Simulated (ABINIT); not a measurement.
# How the form of the self-energy moves the gap of Ca2Pb (Fm-3m), part 2 of 2

Wanted: the gap of Ca2Pb (Fm-3m) under several approximations, with cost.

ABINIT 10.8.3.22 (patched build); LDA and many-body steps on it, plane waves. Known limits of the many-body steps: not at the basis limit; model gap, bands may invert with spin-orbit coupling; exchange with frozen shells missing; mesh may overstate the screening; no spin-orbit coupling; coarse k mesh.

So far. Step 5 (G0W0, Hybertsen-Louie plasmon pole): Against G0W0 in ABINIT (2×2×2 mesh, 99 bands, screening to 122.5 eV, Godby-Needs plasmon pole), the gap moves by −0.098 eV. Step 6 (G0W0, von der Linden-Horsch plasmon pole): Against G0W0 in ABINIT (2×2×2 mesh, 99 bands, screening to 122.5 eV, Godby-Needs plasmon pole), the gap moves by −0.009 eV.

**7. G0W0, Engel-Farid plasmon pole**

Level of this step: G0W0 on LDA, plane waves, norm-conserving pseudopotentials (ABINIT).

run.abi reads:

```
acell 3*1.0 Angstrom
rprim 
  0.000000000000 3.801573480000 3.801573480000
  3.801573480000 0.000000000000 3.801573480000
  3.801573480000 3.801573480000 0.000000000000
ntypat 2
znucl 20 82
natom 3
typat 1 1 2
xred 
  0.750000000000 0.750000000000 0.750000000000
  0.250000000000 0.250000000000 0.250000000000
  0.000000000000 0.000000000000 0.000000000000
pp_dirpath "pseudos"
pseudos "Ca.upf, Pb.upf"
ecut 30
ngkpt 2 2 2
nshiftk 1
shiftk 0 0 0
kptopt 1
chksymbreak 0
istwfk *1
occopt 1
irdwfk 1
optdriver 4
nband 99
gwcalctyp 0
ecutsigx 30
symsigma 1
nkptgw 3
kptgw 
  0.5000000000 0.0000000000 0.0000000000
  0.5000000000 0.5000000000 0.0000000000
  0.0000000000 0.0000000000 0.0000000000
bdgw 
  16 20
  16 19
  15 20
ecuteps 4.5
irdscr 1
ppmodel 4
indata_prefix "in"
outdata_prefix "out"
tmpdata_prefix "tmp"
```

Launch:

```bash
$ abinit run.abi > log
```

Numbers of over 12 decimals in the logs are rounded to 6 here.

The program printed:

```text
.Version 10.8.3.22 of ABINIT. v10.8.2 released Aug 2026.

 Symmetries : space group Fm -3 m (#225); Bravais cF (face-center cubic)
[... echo of the input left out ...]
== DATASET  1 ==================================================================
-   mpi_nproc: 1, omp_nthreads: -1 (-1 if OMP is not activated)

--- !DatasetInfo
iteration_state: {dtset: 1, }
dimensions: {natom: 3, nkpt: 3, mband: 99, nsppol: 1, nspinor: 1, nspden: 1, mpw: 5817, }
cutoff_energies: {ecut:  30.0, pawecutdg:  -1.0, }
[...]
Minimum direct gap =   1.3826 [eV], located at k-point      :   0.0000  0.0000  0.0000
   Fundamental gap    =   1.1917 [eV], Top of valence bands at :   0.5000  0.0000  0.0000
                                       Bottom of conduction at :   0.5000  0.5000  0.0000

== END DATASET(S) ==============================================================
================================================================================

 -outvars: echo values of variables after computation  --------
           etotal      0.0000000000E+00
            nband          99
             nkpt           3
          spgroup         225
 [... the other variables as echoed above ...]

 Calculation completed.
```

Wall time 17 s (1 MPI rank of Intel Xeon Platinum 8375C at 2.90GHz (Ice Lake), shared host); peak memory 0.36 GiB.

This step gave:

| Item | Value |
| --- | --- |
| G0W0 gap on the points computed | 1.192 eV |
| starting gap on the mesh | 0.6721 eV |
| k of the valence top | 0.5, 0, 0 |
| k of the conduction bottom | 0.5, 0.5, 0 |
| least direct G0W0 gap on the computed points | 1.383 eV |

Against G0W0 in ABINIT (2×2×2 mesh, 99 bands, screening to 122.5 eV, Godby-Needs plasmon pole), the gap moves by −0.027 eV.

**8. One-shot SEX**

This step: one-shot SEX on LDA, plane waves, norm-conserving pseudopotentials.

Edit run.abi of step 7 so:

```diff
@@ -26,3 +26,3 @@
 nband 99
-gwcalctyp 0
+gwcalctyp 6
 ecutsigx 30
@@ -40,3 +40,2 @@
 irdscr 1
-ppmodel 4
 indata_prefix "in"
```

Launch:

```bash
$ abinit run.abi > log
```

The program printed:

```text
.Version 10.8.3.22 of ABINIT. v10.8.2 released Aug 2026.

 Symmetries : space group Fm -3 m (#225); Bravais cF (face-center cubic)
[... echo of the input left out ...]
== DATASET  1 ==================================================================
-   mpi_nproc: 1, omp_nthreads: -1 (-1 if OMP is not activated)

--- !DatasetInfo
iteration_state: {dtset: 1, }
dimensions: {natom: 3, nkpt: 3, mband: 99, nsppol: 1, nspinor: 1, nspden: 1, mpw: 5817, }
cutoff_energies: {ecut:  30.0, pawecutdg:  -1.0, }
[...]
19   5.088 -11.732  -5.682   2.425   1.000   0.000  -3.256   8.476  13.564
       20   5.088 -11.732  -5.682   2.425   1.000   0.000  -3.256   8.476  13.564

 New Fermi energy :        2.826037E-01 Ha ,    7.690039E+00 eV

== END DATASET(S) ==============================================================
================================================================================

 -outvars: echo values of variables after computation  --------
           etotal      0.0000000000E+00
            nband          99
             nkpt           3
          spgroup         225
 [... the other variables as echoed above ...]

 Calculation completed.
```

Run time: 6.2 s. Hardware: 1 MPI rank; peak memory 0.29 GiB.

Numbers from this step:

```
quasiparticle gap on the points computed              : 0.1680 eV
starting gap on the mesh                              : 0.6721 eV
k of the valence top                                  : 0.5, 0, 0
k of the conduction bottom                            : 0.5, 0.5, 0
least direct quasiparticle gap on the computed points : 0.5910 eV
```

Against G0W0 in ABINIT (2×2×2 mesh, 99 bands, screening to 122.5 eV, Godby-Needs plasmon pole), the gap moves by −1.051 eV.

**9. One-shot COHSEX**

This step: one-shot COHSEX on LDA, plane waves, norm-conserving pseudopotentials.

Edit run.abi of step 8 so:

```diff
@@ -26,3 +26,3 @@
 nband 99
-gwcalctyp 6
+gwcalctyp 7
 ecutsigx 30
```

Launch:

```bash
$ abinit run.abi > log
```

The program printed:

```text
.Version 10.8.3.22 of ABINIT. v10.8.2 released Aug 2026.

 Symmetries : space group Fm -3 m (#225); Bravais cF (face-center cubic)
[... echo of the input left out ...]
== DATASET  1 ==================================================================
-   mpi_nproc: 1, omp_nthreads: -1 (-1 if OMP is not activated)

--- !DatasetInfo
iteration_state: {dtset: 1, }
dimensions: {natom: 3, nkpt: 3, mband: 99, nsppol: 1, nspinor: 1, nspden: 1, mpw: 5817, }
cutoff_energies: {ecut:  30.0, pawecutdg:  -1.0, }
[...]
Minimum direct gap =   1.7822 [eV], located at k-point      :   0.0000  0.0000  0.0000
   Fundamental gap    =   1.6382 [eV], Top of valence bands at :   0.5000  0.0000  0.0000
                                       Bottom of conduction at :   0.5000  0.5000  0.0000

== END DATASET(S) ==============================================================
================================================================================

 -outvars: echo values of variables after computation  --------
           etotal      0.0000000000E+00
            nband          99
             nkpt           3
          spgroup         225
 [... the other variables as echoed above ...]

 Calculation completed.
```

Wall time 6.3 s (1 MPI rank); peak memory 0.29 GiB.

This step gave:

```
quasiparticle gap on the points computed              : 1.638 eV
starting gap on the mesh                              : 0.6721 eV
k of the valence top                                  : 0.5, 0, 0
k of the conduction bottom                            : 0.5, 0.5, 0
least direct quasiparticle gap on the computed points : 1.782 eV
```

Against G0W0 in ABINIT (2×2×2 mesh, 99 bands, screening to 122.5 eV, Godby-Needs plasmon pole), the gap moves by +0.419 eV.

**10. The runs together**

Times are wall times on 1 MPI rank of Intel Xeon Platinum 8375C at 2.90GHz (Ice Lake), shared host, good to a factor of about two. A run's time includes the screening step that it read.

| run | mesh | bands | screening cutoff (eV) | DFT gap (eV) | gap on the mesh (eV) | direct (eV) | ε∞ used | time |
| --- | --- | --- | --- | --- | --- | --- | --- | --- |
| G0W0, Godby-Needs plasmon pole | 2×2×2 | 99 | 122.5 | 0.672 | 1.219 | 1.473 | 56.93 | 59 s |
| G0W0, Hybertsen-Louie plasmon pole | 2×2×2 | 99 | 122.5 | 0.672 | 1.121 | 1.305 | 56.93 | 59 s |
| G0W0, von der Linden-Horsch plasmon pole | 2×2×2 | 99 | 122.5 | 0.672 | 1.210 | 1.471 | 56.93 | 46 s |
| G0W0, Engel-Farid plasmon pole | 2×2×2 | 99 | 122.5 | 0.672 | 1.192 | 1.383 | 56.93 | 46 s |
| one-shot SEX | 2×2×2 | 99 | 122.5 | 0.672 | 0.168 | 0.591 | 56.93 | 35 s |
| one-shot COHSEX | 2×2×2 | 99 | 122.5 | 0.672 | 1.638 | 1.782 | 56.93 | 35 s |

**11. Results**

```json
{
 "G0W0, Godby-Needs plasmon pole": "1.219 eV",
 "G0W0, Hybertsen-Louie plasmon pole": "1.121 eV",
 "G0W0, von der Linden-Horsch plasmon pole": "1.210 eV",
 "G0W0, Engel-Farid plasmon pole": "1.192 eV",
 "one-shot SEX": "0.168 eV",
 "one-shot COHSEX": "1.638 eV",
 "known limits": "not at the basis limit; model gap, bands may invert with spin-orbit coupling; exchange with frozen shells missing; mesh may overstate the screening; no spin-orbit coupling; coarse k mesh"
}
```

**Reading.** G0W0, Hybertsen-Louie plasmon pole: −0.098 eV against G0W0, Godby-Needs plasmon pole. G0W0, von der Linden-Horsch plasmon pole: −0.009 eV against G0W0, Godby-Needs plasmon pole. G0W0, Engel-Farid plasmon pole: −0.027 eV against G0W0, Godby-Needs plasmon pole. One-shot SEX: −1.051 eV against G0W0, Godby-Needs plasmon pole. One-shot COHSEX: +0.419 eV against G0W0, Godby-Needs plasmon pole. Static COHSEX lies above G0W0: it lacks the factor Z and overstates the Coulomb hole of the filled states. Bands and cutoff are finite, so the gap is not at the basis limit. The miss can reach some tenths of an eV and take either sign; the mesh is an error of its own. The 2×2×2 mesh is coarse for this cell, which bears on the long-range parts of exchange and screening. Where an edge is built on 6p states of lead, bismuth or thallium, scalar-relativistic gaps usually stand too wide, by a few tenths to over one eV. With atoms this heavy and so narrow a gap, spin-orbit coupling can invert the bands. These scalar-relativistic gaps are then model values, not to be set against experiment, and a spin-orbit change taken from DFT can't simply be added. The norm-conserving file of at least one element keeps a d shell over frozen s and p shells of the same row. Exchange with those shells is missing from the self-energy, an error of 0.3 to 0.9 eV in cases checked, whose sign depends on which edge lies on those atoms. The RPA ε∞ on this mesh reaches over 25; with a narrow direct gap a coarse mesh can overstate it, and the correction is then too small.

[Paths, hosts, dates, memory and timing lines, banners, echoed tables and standing remarks are left out of the program output.]

[Logs are printed without paths, hosts, clocks, repeated set-up lines and the standing remarks that a program may print on its own settings, such as how far it seeks lower states.]

[Runs of the session that timed out or met a known fault of the program may be left out.]

[Hosts, paths, dates, database ids (printed as entryN), source tags and the programs' standing remarks are cut or masked in the printed files.]

[G0W0 gaps are taken among the corrected bands and points alone; a level outside them can change the order at an edge.]

[Where the unnamed code stands beside ABINIT at settings called matched, ABINIT's density can come from a denser mesh and the files from another edition; pairs whose starting gaps differed by over 0.03 eV were left out, so agreement reads better than it is.]
